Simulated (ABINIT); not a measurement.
# Quasiparticle gap of LiBr (Fm-3m) in ABINIT, part 2 of 3

Aim: the G0W0 gap of LiBr (Fm-3m) on PBE, step by step.

ABINIT 10.8.3; PBE and many-body steps on it, plane waves. Known limits of the many-body steps: not at the basis limit; no spin-orbit coupling; coarse k mesh.

So far. Step 2 (Ground state): The gap is direct, at Γ.

## (3) Bands along the symmetry lines

Level of this step: DFT, PBE, plane waves, norm-conserving pseudopotentials (ABINIT).

Levels along a band path, at the cheap level, show where the edges lie and whether the meshes to come will hold them.

Input file run.abi:

```
acell 3*1.0 Angstrom
rprim 
  0.000000000000 2.750650000000 2.750650000000
  2.750650000000 0.000000000000 2.750650000000
  2.750650000000 2.750650000000 0.000000000000
ntypat 2
znucl 3 35
natom 2
typat 1 2
xred 
  0.000000000000 0.000000000000 0.000000000000
  0.500000000000 0.500000000000 0.500000000000
pp_dirpath "pseudos"
pseudos "Li.upf, Br.upf"
ecut 33
iscf -2
irdden 1
kptopt 0
nkpt 50
kpt 
  0.00000000 0.00000000 0.00000000
  0.06250000 0.00000000 0.06250000
  0.12500000 0.00000000 0.12500000
  0.18750000 0.00000000 0.18750000
  0.25000000 0.00000000 0.25000000
  0.31250000 0.00000000 0.31250000
  0.37500000 0.00000000 0.37500000
  0.43750000 0.00000000 0.43750000
  0.50000000 0.00000000 0.50000000
  0.51562500 0.03125000 0.51562500
  0.53125000 0.06250000 0.53125000
  0.54687500 0.09375000 0.54687500
  0.56250000 0.12500000 0.56250000
  0.57812500 0.15625000 0.57812500
  0.59375000 0.18750000 0.59375000
  0.60937500 0.21875000 0.60937500
  0.62500000 0.25000000 0.62500000
  0.37500000 0.37500000 0.75000000
  0.32812500 0.32812500 0.65625000
  0.28125000 0.28125000 0.56250000
  0.23437500 0.23437500 0.46875000
  0.18750000 0.18750000 0.37500000
  0.14062500 0.14062500 0.28125000
  0.09375000 0.09375000 0.18750000
  0.04687500 0.04687500 0.09375000
  0.00000000 0.00000000 0.00000000
  0.06250000 0.06250000 0.06250000
  0.12500000 0.12500000 0.12500000
  0.18750000 0.18750000 0.18750000
  0.25000000 0.25000000 0.25000000
  0.31250000 0.31250000 0.31250000
  0.37500000 0.37500000 0.37500000
  0.43750000 0.43750000 0.43750000
  0.50000000 0.50000000 0.50000000
  0.50000000 0.46875000 0.53125000
  0.50000000 0.43750000 0.56250000
  0.50000000 0.40625000 0.59375000
  0.50000000 0.37500000 0.62500000
  0.50000000 0.34375000 0.65625000
  0.50000000 0.31250000 0.68750000
  0.50000000 0.28125000 0.71875000
  0.50000000 0.25000000 0.75000000
  0.50000000 0.21875000 0.71875000
  0.50000000 0.18750000 0.68750000
  0.50000000 0.15625000 0.65625000
  0.50000000 0.12500000 0.62500000
  0.50000000 0.09375000 0.59375000
  0.50000000 0.06250000 0.56250000
  0.50000000 0.03125000 0.53125000
  0.50000000 0.00000000 0.50000000
istwfk *1
nband 12
nbdbuf 2
tolwfr 1e-08
nstep 40
prtwf 0
prtvol 0
indata_prefix "in"
outdata_prefix "out"
tmpdata_prefix "tmp"
```

The run is started by

```console
$ OMP_NUM_THREADS=1 mpirun -n 4 abinit run.abi > log
```

Numbers of over 12 decimals in the logs are rounded to 6 here.

What it wrote:

```text
.Version 10.8.3 of ABINIT. v10.8.2 released Aug 2026.

 Symmetries : space group Fm -3 m (#225); Bravais cF (face-center cubic)
[... echo of the input left out ...]
== DATASET  1 ==================================================================
-   mpi_nproc: 4, omp_nthreads: 1 (-1 if OMP is not activated)

--- !DatasetInfo
iteration_state: {dtset: 1, }
dimensions: {natom: 2, nkpt: 50, mband: 12, nsppol: 1, nspinor: 1, nspden: 1, mpw: 2637, }
cutoff_energies: {ecut:  33.0, pawecutdg:  -1.0, }
electrons: {nelect:   1.00000000E+01, charge:   0.00000000E+00, occopt:   1.00000000E+00, tsmear:   1.00000000E-02, }

 Real(R)+Recip(G) space primitive vectors, cartesian coordinates (Bohr,Bohr^-1):
 R(1)=  0.0000000  5.1979752  5.1979752  G(1)= -0.0961913  0.0961913  0.0961913
 R(2)=  5.1979752  0.0000000  5.1979752  G(2)=  0.0961913 -0.0961913  0.0961913
 R(3)=  5.1979752  5.1979752  0.0000000  G(3)=  0.0961913  0.0961913 -0.0961913
 Unit cell volume ucvol=  2.8088762E+02 bohr^3
 Angles (23,13,12)=  6.00000000E+01  6.00000000E+01  6.00000000E+01 degrees

 getcut: wavevector=  0.0000  0.0000  0.0000  ngfft=  40  40  40
         ecut(hartree)=     33.000   => boxcut(ratio)=   2.10421

--- Pseudopotential description ------------------------------------------------
- Li Generated using ONCVPSP code by D. R. Hamann
-  3.00000   3.00000  171031                  znucl, zion, pspdat
12 -101130 1 -1 1944                          pspcod,pspxc,lmax,lloc,mmax
     nproj     2     2     0
  pspatm : epsatm=    2.74360059
         --- l  ekb(1:nproj) -->
             0   -4.951544   -1.544797
             1   -2.250661   -0.474685
 pspatm: atomic psp has been read  and splines computed

- Br Generated using ONCVPSP code by D. R. Hamann
- 35.00000   7.00000  171031                  znucl, zion, pspdat
12 -101130 2 -1 1098                          pspcod,pspxc,lmax,lloc,mmax
     nproj     2     2     2
  pspatm : epsatm=   11.64859065
         --- l  ekb(1:nproj) -->
             0    8.455549    0.878460
[...]
pspatm: atomic psp has been read  and splines computed

--------------------------------------------------------------------------------

================================================================================
 prteigrs : about to open file out_EIG
 Non-SCF case, kpt    1 (  0.00000  0.00000  0.00000), residuals and eigenvalues=
  2.47E-09  5.81E-09  1.33E-09  1.89E-09  5.30E-09  8.12E-09  2.68E-09  4.27E-09
  7.24E-09  7.81E-09  5.92E-08  1.03E-07
 -1.6073E+00 -4.7083E-01  2.2829E-02  2.2829E-02  2.2829E-02  2.0430E-01
  4.0939E-01  4.0939E-01  4.0939E-01  4.7298E-01  4.7298E-01  4.7298E-01
 Non-SCF case, kpt    2 (  0.06250  0.00000  0.06250), residuals and eigenvalues=
  7.03E-09  1.48E-09  3.19E-09  1.94E-09  3.64E-09  4.61E-09  6.64E-09  8.99E-10
  3.12E-09  3.66E-09  1.95E-09  3.57E-06
 -1.6072E+00 -4.7003E-01  1.7366E-02  2.0952E-02  2.0952E-02  2.1225E-01
[...]
Non-SCF case, kpt    3 (  0.12500  0.00000  0.12500), residuals and eigenvalues=
  4.49E-09  8.29E-09  9.25E-10  1.15E-09  1.68E-09  7.44E-09  2.08E-09  5.65E-09
  7.92E-09  9.27E-09  8.72E-09  9.05E-05
[...]
Non-SCF case, kpt   49 (  0.50000  0.03125  0.53125), residuals and eigenvalues=
[...]
Non-SCF case, kpt   50 (  0.50000  0.00000  0.50000), residuals and eigenvalues=
[...]
-1.6072E+00 -4.4658E-01 -8.2814E-02 -1.8860E-02 -1.8860E-02  2.5238E-01
  2.8458E-01  4.4981E-01  4.7990E-01  4.7990E-01  6.0339E-01  6.6821E-01

--- !ResultsGS
iteration_state: {dtset: 1, }
comment   : Summary of ground state results
lattice_vectors:
- [  0.0000000,   5.1979752,   5.1979752, ]
- [  5.1979752,   0.0000000,   5.1979752, ]
- [  5.1979752,   5.1979752,   0.0000000, ]
lattice_lengths: [   7.35105,    7.35105,    7.35105, ]
lattice_angles: [ 60.000,  60.000,  60.000, ] # degrees, (23, 13, 12)
lattice_volume:   2.8088762E+02
convergence: {deltae:  0.000E+00, res2:  0.000E+00, residm:  9.943E-09, diffor:  0.000E+00, }
etotal    :  -2.30510544E+01
entropy   :   0.00000000E+00
fermie    :   2.28292420E-02
cartesian_stress_tensor: null
pressure_GPa: null
xred      :
- [  0.0000E+00,   0.0000E+00,   0.0000E+00, Li]
- [  5.0000E-01,   5.0000E-01,   5.0000E-01, Br]
cartesian_forces: null
force_length_stats: {min: null, max: null, mean: null, }

 Integrated electronic density in atomic spheres:
 ------------------------------------------------
 Atom  Sphere_radius  Integrated_density
[...]
================================================================================

 ----iterations are completed or convergence reached----

 Mean square residual over all n,k,spin=   43.051E-10; max=  99.430E-10
 reduced coordinates (array xred) for    2 atoms
       0.000000000000      0.000000000000      0.000000000000
       0.500000000000      0.500000000000      0.500000000000

 cartesian coordinates (angstrom) at end:
[...]
length scales=  1.889726125908  1.889726125908  1.889726125908 bohr
              =  1.000000000000  1.000000000000  1.000000000000 angstroms
 prteigrs : about to open file out_EIG
 Eigenvalues (hartree) for nkpt=  50  k points:
 kpt#   1, nband= 12, wtk=  1.00000, kpt=  0.0000  0.0000  0.0000 (reduced coord)
[...]
kpt#   2, nband= 12, wtk=  1.00000, kpt=  0.0625  0.0000  0.0625 (reduced coord)
[...]
kpt#   3, nband= 12, wtk=  1.00000, kpt=  0.1250  0.0000  0.1250 (reduced coord)
[...]
kpt#  49, nband= 12, wtk=  1.00000, kpt=  0.5000  0.0313  0.5313 (reduced coord)
  -1.60719   -0.44659   -0.08235   -0.01972   -0.01886    0.25358    0.28634    0.44828
   0.47317    0.48074    0.60956    0.66665
 kpt#  50, nband= 12, wtk=  1.00000, kpt=  0.5000  0.0000  0.5000 (reduced coord)
  -1.60719   -0.44658   -0.08281   -0.01886   -0.01886    0.25238    0.28458    0.44981
   0.47990    0.47990    0.60339    0.66821

== END DATASET(S) ==============================================================
================================================================================

 -outvars: echo values of variables after computation  --------
            nband          12
             nkpt          50
          spgroup         225
 [... the other variables as echoed above ...]

 Calculation completed.
```

Run time: 6.5 s. Hardware: 4 MPI ranks of Arm Neoverse V1, shared host; peak memory 0.26 GiB.

Numbers from this step:

```
gap                        : 4.933 eV
k of the valence top       : 0.0938, 0.0938, 0.1875
k of the conduction bottom : 0, 0, 0
least direct gap           : 4.938 eV
```

The gap is 4.933 eV, −0.005 eV from the run before at this level.

The electronic bands at the labelled points (eV, zero at the top of the highest filled band; v1 is the highest filled band, c1 the lowest empty one):

| point | v4 | v3 | v2 | v1 | c1 | c2 | c3 | c4 |
| --- | --- | --- | --- | --- | --- | --- | --- | --- |
| Γ | -13.44 | 0.00 | 0.00 | 0.00 | 4.93 | 10.51 | 10.51 | 10.51 |
| halfway | -13.13 | -1.59 | -0.62 | -0.62 | 7.16 | 8.25 | 8.36 | 11.05 |
| X | -12.78 | -2.88 | -1.14 | -1.14 | 6.24 | 7.12 | 11.61 | 12.43 |
| halfway | -12.78 | -2.78 | -1.38 | -1.07 | 6.42 | 7.54 | 11.30 | 11.59 |
| U | -12.80 | -2.49 | -1.85 | -0.86 | 6.64 | 8.73 | 10.30 | 10.57 |
| jump to K | -12.80 | -2.49 | -1.85 | -0.86 | 6.64 | 8.73 | 10.30 | 10.57 |
| halfway | -13.12 | -1.81 | -0.90 | -0.09 | 6.72 | 8.86 | 8.96 | 9.34 |
| Γ | -13.44 | 0.00 | 0.00 | 0.00 | 4.93 | 10.51 | 10.51 | 10.51 |
| halfway | -13.21 | -1.68 | -0.14 | -0.14 | 5.97 | 9.20 | 9.20 | 9.74 |
| L | -12.97 | -2.88 | -0.27 | -0.27 | 5.62 | 8.11 | 8.11 | 11.75 |
| halfway | -12.88 | -2.60 | -1.34 | -0.61 | 7.06 | 7.88 | 9.22 | 10.67 |
| W | -12.78 | -2.14 | -2.14 | -1.14 | 8.01 | 8.57 | 9.45 | 9.45 |
| halfway | -12.78 | -2.68 | -1.47 | -1.14 | 6.76 | 7.83 | 10.60 | 10.98 |
| X | -12.78 | -2.88 | -1.14 | -1.14 | 6.24 | 7.12 | 11.61 | 12.43 |

The electronic bands as a text plot (rows in eV, shown from -8.0 to 10.6 only):

```
   10.2 |++++     +       ++       ++++++++  ++        ++  ++
    9.4 |  ++   ++         ++++++++++    ++++         +++++ +
    8.6 |    +++         ++ +++++            +++    ++   ++++
    7.9 |     ++++     ++                       ++++++++++++ ++
    7.1 |     +++++++++    ++++++                     +     ++ ++
    6.3 |    +    +++++++++      ++         +       ++        +++
    5.5 |  ++                      +++   +++ +++++++
    4.8 |++                           +++
    4.0 |
    3.2 |
    2.4 |
    1.7 |
    0.9 |
    0.1 |****                 *******************
   -0.7 |  ********     ******  *****    **      ********
   -1.4 |    ***   *******  **** **        **         ** ********
   -2.2 |       ***      ********            ***       ******
   -3.0 |          ******                       *******      ****
   -3.7 |
   -4.5 |
   -5.3 |
   -6.1 |
   -6.8 |
   -7.6 |
         Γ           X  U|K            Γ         L        W     X
```

## (4) Empty states on the mesh, 4×4×4 mesh, 40 bands

The sums over transitions need many empty states on a uniform mesh; this step solves for them.

Input file run.abi:

```
acell 3*1.0 Angstrom
rprim 
  0.000000000000 2.750650000000 2.750650000000
  2.750650000000 0.000000000000 2.750650000000
  2.750650000000 2.750650000000 0.000000000000
ntypat 2
znucl 3 35
natom 2
typat 1 2
xred 
  0.000000000000 0.000000000000 0.000000000000
  0.500000000000 0.500000000000 0.500000000000
pp_dirpath "pseudos"
pseudos "Li.upf, Br.upf"
ecut 33
ngkpt 4 4 4
nshiftk 1
shiftk 0 0 0
kptopt 1
chksymbreak 0
iscf -2
irdden 1
istwfk *1
nband 40
nbdbuf 4
tolwfr 1e-09
nstep 60
prtvol 0
indata_prefix "in"
outdata_prefix "out"
tmpdata_prefix "tmp"
```

What it wrote:

```text
.Version 10.8.3 of ABINIT. v10.8.2 released Aug 2026.

 Symmetries : space group Fm -3 m (#225); Bravais cF (face-center cubic)
[... echo of the input left out ...]
== DATASET  1 ==================================================================
-   mpi_nproc: 4, omp_nthreads: 1 (-1 if OMP is not activated)

--- !DatasetInfo
iteration_state: {dtset: 1, }
dimensions: {natom: 2, nkpt: 8, mband: 40, nsppol: 1, nspinor: 1, nspden: 1, mpw: 2637, }
cutoff_energies: {ecut:  33.0, pawecutdg:  -1.0, }
electrons: {nelect:   1.00000000E+01, charge:   0.00000000E+00, occopt:   1.00000000E+00, tsmear:   1.00000000E-02, }

 Real(R)+Recip(G) space primitive vectors, cartesian coordinates (Bohr,Bohr^-1):
 R(1)=  0.0000000  5.1979752  5.1979752  G(1)= -0.0961913  0.0961913  0.0961913
 R(2)=  5.1979752  0.0000000  5.1979752  G(2)=  0.0961913 -0.0961913  0.0961913
 R(3)=  5.1979752  5.1979752  0.0000000  G(3)=  0.0961913  0.0961913 -0.0961913
 Unit cell volume ucvol=  2.8088762E+02 bohr^3
 Angles (23,13,12)=  6.00000000E+01  6.00000000E+01  6.00000000E+01 degrees

 getcut: wavevector=  0.0000  0.0000  0.0000  ngfft=  40  40  40
         ecut(hartree)=     33.000   => boxcut(ratio)=   2.10421

--- Pseudopotential description ------------------------------------------------
- Li Generated using ONCVPSP code by D. R. Hamann
-  3.00000   3.00000  171031                  znucl, zion, pspdat
12 -101130 1 -1 1944                          pspcod,pspxc,lmax,lloc,mmax
     nproj     2     2     0
  pspatm : epsatm=    2.74360059
         --- l  ekb(1:nproj) -->
             0   -4.951544   -1.544797
             1   -2.250661   -0.474685
 pspatm: atomic psp has been read  and splines computed

- Br Generated using ONCVPSP code by D. R. Hamann
- 35.00000   7.00000  171031                  znucl, zion, pspdat
12 -101130 2 -1 1098                          pspcod,pspxc,lmax,lloc,mmax
     nproj     2     2     2
  pspatm : epsatm=   11.64859065
         --- l  ekb(1:nproj) -->
             0    8.455549    0.878460
[...]
pspatm: atomic psp has been read  and splines computed

--------------------------------------------------------------------------------

================================================================================
 prteigrs : about to open file out_EIG
 Non-SCF case, kpt    1 (  0.00000  0.00000  0.00000), residuals and eigenvalues=
  9.78E-10  9.76E-10  5.79E-11  7.21E-11  5.61E-10  5.31E-10  1.29E-10  3.85E-10
  4.49E-10  1.07E-10  7.39E-11  4.14E-10  1.48E-10  3.34E-10  2.35E-10  1.22E-10
  1.34E-10  1.57E-10  5.47E-10  8.83E-11  1.17E-10  1.11E-10  5.65E-10  6.44E-10
[...]
-1.6073E+00 -4.7083E-01  2.2829E-02  2.2829E-02  2.2829E-02  2.0430E-01
  4.0939E-01  4.0939E-01  4.0939E-01  4.7298E-01  4.7298E-01  4.7298E-01
  5.0909E-01  5.0909E-01  5.3549E-01  8.4102E-01  1.1043E+00  1.1043E+00
  1.1043E+00  1.1262E+00  1.1262E+00  1.1262E+00  1.2458E+00  1.2458E+00
  1.2503E+00  1.2503E+00  1.2503E+00  1.4337E+00  1.4337E+00  1.4337E+00
  1.4821E+00  1.5348E+00  1.5348E+00  1.7013E+00  1.7013E+00  1.7013E+00
  1.7312E+00  1.7312E+00  1.7312E+00  1.7398E+00
 prteigrs : prtvol=0 or 1, do not print more k-points.

--- !ResultsGS
iteration_state: {dtset: 1, }
comment   : Summary of ground state results
lattice_vectors:
- [  0.0000000,   5.1979752,   5.1979752, ]
- [  5.1979752,   0.0000000,   5.1979752, ]
- [  5.1979752,   5.1979752,   0.0000000, ]
lattice_lengths: [   7.35105,    7.35105,    7.35105, ]
lattice_angles: [ 60.000,  60.000,  60.000, ] # degrees, (23, 13, 12)
lattice_volume:   2.8088762E+02
convergence: {deltae:  0.000E+00, res2:  0.000E+00, residm:  9.832E-10, diffor:  0.000E+00, }
etotal    :  -2.30510544E+01
entropy   :   0.00000000E+00
fermie    :   2.28292420E-02
cartesian_stress_tensor: null
pressure_GPa: null
xred      :
- [  0.0000E+00,   0.0000E+00,   0.0000E+00, Li]
- [  5.0000E-01,   5.0000E-01,   5.0000E-01, Br]
cartesian_forces: null
force_length_stats: {min: null, max: null, mean: null, }

 Integrated electronic density in atomic spheres:
 ------------------------------------------------
 Atom  Sphere_radius  Integrated_density
[...]
================================================================================

 ----iterations are completed or convergence reached----

 Mean square residual over all n,k,spin=   39.431E-11; max=  98.322E-11
 reduced coordinates (array xred) for    2 atoms
       0.000000000000      0.000000000000      0.000000000000
       0.500000000000      0.500000000000      0.500000000000

 cartesian coordinates (angstrom) at end:
    1      0.000000     0.000000     0.000000
    2      2.750650     2.750650     2.750650
 length scales=  1.889726125908  1.889726125908  1.889726125908 bohr
              =  1.000000000000  1.000000000000  1.000000000000 angstroms
 prteigrs : about to open file out_EIG
 Eigenvalues (hartree) for nkpt=   8  k points:
 kpt#   1, nband= 40, wtk=  0.01563, kpt=  0.0000  0.0000  0.0000 (reduced coord)
[...]
1.25034    1.25034    1.25034    1.43374    1.43374    1.43374    1.48205    1.53480
   1.53480    1.70130    1.70130    1.70130    1.73116    1.73116    1.73116    1.73982
 prteigrs : prtvol=0 or 1, do not print more k-points.

== END DATASET(S) ==============================================================
================================================================================

 -outvars: echo values of variables after computation  --------
            nband          40
             nkpt           8
          spgroup         225
 [... the other variables as echoed above ...]

 Calculation completed.
```

Run time: 5.7 s. Hardware: 4 MPI ranks; peak memory 0.25 GiB; 22 s of CPU time.

This step gave:

* gap: 4.938 eV
* k of the valence top: 0, 0, 0
* k of the conduction bottom: 0, 0, 0
* least direct gap: 4.938 eV
* k points computed: 8
* lowest point of the top converged band, above the valence top: 41.71 eV

On this mesh the gap is 4.938 eV.

## (5) Screening, 4×4×4 mesh, 36 bands, screening to 108.8 eV

The RPA dielectric matrix is built and inverted for each q.

This step: RPA screening on PBE, plane waves, norm-conserving pseudopotentials.

Changes to run.abi since step 4:

```diff
@@ -20,10 +20,11 @@
 chksymbreak 0
-iscf -2
-irdden 1
 istwfk *1
-nband 40
-nbdbuf 4
-tolwfr 1e-09
-nstep 60
-prtvol 0
+occopt 1
+irdwfk 1
+optdriver 3
+nband 36
+ecuteps 4
+inclvkb 2
+awtr 1
+symchi 1
 indata_prefix "in"
```

What it wrote:

```text
.Version 10.8.3 of ABINIT. v10.8.2 released Aug 2026.

 Symmetries : space group Fm -3 m (#225); Bravais cF (face-center cubic)
[... echo of the input left out ...]
== DATASET  1 ==================================================================
-   mpi_nproc: 4, omp_nthreads: 1 (-1 if OMP is not activated)

--- !DatasetInfo
iteration_state: {dtset: 1, }
dimensions: {natom: 2, nkpt: 8, mband: 36, nsppol: 1, nspinor: 1, nspden: 1, mpw: 2637, }
cutoff_energies: {ecut:  33.0, pawecutdg:  -1.0, }
electrons: {nelect:   1.00000000E+01, charge:   0.00000000E+00, occopt:   1.00000000E+00, tsmear:   1.00000000E-02, }

 SCREENING: Calculation of the susceptibility and dielectric matrices

 Based on a program developped by R.W. Godby, V. Olevano, G. Onida, and L. Reining.
 Incorporated in ABINIT by V. Olevano, G.-M. Rignanese, and M. Torrent.
.Using double precision arithmetic ; gwpc =  8

[... cell and pseudopotentials left out ...]
--------------------------------------------------------------------------------

 ==== K-mesh for the wavefunctions ====
 Number of points in the irreducible wedge :     8
[... list of points left out ...]
 Together with 48 symmetry operations and time-reversal symmetry
 yields    64 points in the full Brillouin Zone.

 ==== Q-mesh for the screening function ====
 Number of points in the irreducible wedge :     8
[... list of points left out ...]
 Together with 48 symmetry operations and time-reversal symmetry
 yields    64 points in the full Brillouin Zone.

 setmesh: FFT mesh size selected  =    25x   25x   25
          total number of points  =        15625

 vcoul_init : cutoff-mode = AUXILIARY_FUNCTION
 q-points for optical limit:   1
     1)      0.000010    0.000020    0.000030

- screening: taking advantage of time-reversal symmetry
- Maximum band index for partially occupied states nbvw = 5
- Remaining bands to be divided among processors   nbcw = 31
- Number of bands treated by each node ~7

 Number of electrons calculated from density =   10.0000; Expected =   10.0000
 average of density, n =  0.035601
 r_s =    1.8857
 omega_plasma =   18.2008 [eV]

 calculating chi0 at frequencies [eV] :
  1    0.000000E+00    0.000000E+00
  2    0.000000E+00    1.820075E+01

--------------------------------------------------------------------------------
  q-point number  1        q = ( 0.000000, 0.000000, 0.000000) [r.l.u.]
--------------------------------------------------------------------------------
[... chi0 elements left out ...]
 For q-point:  0.000010 0.000020 0.000030
  dielectric constant =   3.3374
  dielectric constant without local fields =   3.9480

  Average fulfillment of the sum rule on Im[epsilon] for q-point    1 :     63.00  [%]
[... wings left out ...]
  q-point number  2        q = ( 0.250000, 0.000000, 0.000000) [r.l.u.]
--------------------------------------------------------------------------------
[... chi0 elements left out ...]
  Average fulfillment of the sum rule on Im[epsilon] for q-point    2 :     81.53  [%]

 [... 6 further q-points ...]
```

Run time: 3.7 s. Hardware: 4 MPI ranks; peak memory 0.42 GiB; 15 s of CPU time.

Numbers from this step:

* ε∞ with local fields, on this mesh, along the program's q direction: 3.337
* the same without local fields: 3.948
* plasma frequency: 18.20 eV
* plane waves in the screening matrix: 113

Local fields lower ε∞ by 15 %. On a Γ-centred mesh this coarse the value itself is usually too large, while a short band sum pulls it down.

(Part 2 of 3 ends here.)

[Paths, hosts, dates, memory and timing lines, banners, echoed tables and standing remarks are left out of the program output.]

[Logs are printed without paths, hosts, clocks, repeated set-up lines and the standing remarks that a program may print on its own settings, such as how far it seeks lower states.]

[Runs of the session that timed out or met a known fault of the program may be left out.]

[Hosts, paths, dates, database ids (printed as entryN), source tags and the programs' standing remarks are cut or masked in the printed files.]

[G0W0 gaps are taken among the corrected bands and points alone; a level outside them can change the order at an edge.]

[Where the unnamed code stands beside ABINIT at settings called matched, ABINIT's density can come from a denser mesh and the files from another edition; pairs whose starting gaps differed by over 0.03 eV were left out, so agreement reads better than it is.]
